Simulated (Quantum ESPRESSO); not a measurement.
**ZrO2 (001), tetragonal: the electronic dielectric constant against in-plane strain**

How does ε∞, from linear response (ph.x, fixed occupations, ions clamped), follow the in-plane strain? The symmetry of the cell is held, so distortions that would lower it, which this phase may prefer, aren't tested.

Calculated with Quantum ESPRESSO 7.5, PBEsol, GBRV 1.5 ultrasoft potentials, cutoff 680 eV, Fermi–Dirac smearing 0.02 eV, k-mesh 8×8×6, no spin polarisation, no spin-orbit coupling.

| in-plane strain (%) | V (Å³/atom) | ε_xx | ε_yy | ε_zz | mean | gap (eV) |
| --- | --- | --- | --- | --- | --- | --- |
| −3 | 10.587 | 5.656 | 5.656 | 5.387 | 5.566 | 4.181 |
| −2 | 10.745 | 5.691 | 5.691 | 5.313 | 5.565 | 4.135 |
| −1 | 10.911 | 5.733 | 5.733 | 5.239 | 5.568 | 4.094 |
| 0 | 11.080 | 5.782 | 5.782 | 5.175 | 5.580 | 4.005 |
| 2 | 11.442 | 5.897 | 5.897 | 5.054 | 5.616 | 3.596 |
| 3 | 11.631 | 5.963 | 5.963 | 5.001 | 5.642 | 3.399 |

**Question.** Give the mean ε∞ and the long-wavelength refractive index at x = 1, a row left out above (x is the first column).

Least squares with ε = e0 + e1 x + e2 x² gives e0 = 5.5792, e1 = 0.012739 and e2 = 0.002761. At x = 1 this is 5.595, so n = √ε = 2.365 as an average over directions. The run itself gives 5.595, so the estimate misses by 0.000, a rounding's worth.

Along the table the mean ε∞ doesn't follow the smallest gap simply. Semilocal functionals tend to give ε∞ too large, the k-mesh wasn't converged for it (a zone-centred mesh of this size overestimates it where the gap is small), and polar lattice vibrations add to the static constant, which isn't calculated here.

Wall times in the study that this comes from, which may hold more runs than are used here (Quantum ESPRESSO's pw.x, PBEsol, ZrO2, 6 atoms, k-mesh 8×8×6, cutoff 680.3 eV), all on 8 MPI ranks of Arm Neoverse V1, shared host:

| run | runs | wall time |
| --- | --- | --- |
| cell relaxation | 1 | 31 s |
| cell relaxation, bands at fixed density and linear response | 7 | 3.2 to 4.7 min each |
